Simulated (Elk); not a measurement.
Planning a run of Elk 11.2.3 (patched build) on Ca2Ge (Fm-3m). The input:

```
tasks
  185
  186
  187

xctype
  3

rgkmax
  8.5

gmaxvr
  18.0

lmaxapw
  10

lmaxo
  8

nxlo
  2

lorbcnd
  .true.

autolinengy
  .true.

tshift
  .false.

ngridk
  4 4 4

vkloff
  0.05 0.15 0.25

nempty
  10

swidth
  0.00551

scissor
  0.01549

gmaxrf
  2.5

wplot
  199 100 0
  0.0 0.3664

optcomp
  1 1
  2 2
  3 3

nvbse
  4

ncbse
  4

bsefull
  .true.

sppath
  './'

avec
  -0.0000000000 6.7911188463 6.7911188463
  6.7911188463 -0.0000000000 6.7911188463
  6.7911188463 6.7911188463 -0.0000000000

atoms
  2
  'Ca.in'
  2
  0.7500000000 0.7500000000 0.7500000000
  0.2500000000 0.2500000000 0.2500000000
  'Ge.in'
  1
  0.0000000000 0.0000000000 0.0000000000
```

```sh
OMP_NUM_THREADS=4 elk > log
```

Estimate wall time and host memory on 4 threads of Arm Neoverse V1, shared host.

It took 5.4 min; on shared hardware allow 2.7 min to 11 min. Peak host memory was 0.38 GiB.

The kernel grows as the square of the matrix size, and full diagonalisation as its cube.

[Paths, hosts, dates, memory and timing lines, banners, echoed tables and standing remarks are left out of the program output.]

[Logs are printed without paths, hosts, clocks, repeated set-up lines and the standing remarks that a program may print on its own settings, such as how far it seeks lower states.]

[Runs of the session that timed out or met a known fault of the program may be left out.]

[Hosts, paths, dates, database ids (printed as entryN), source tags and the programs' standing remarks are cut or masked in the printed files.]
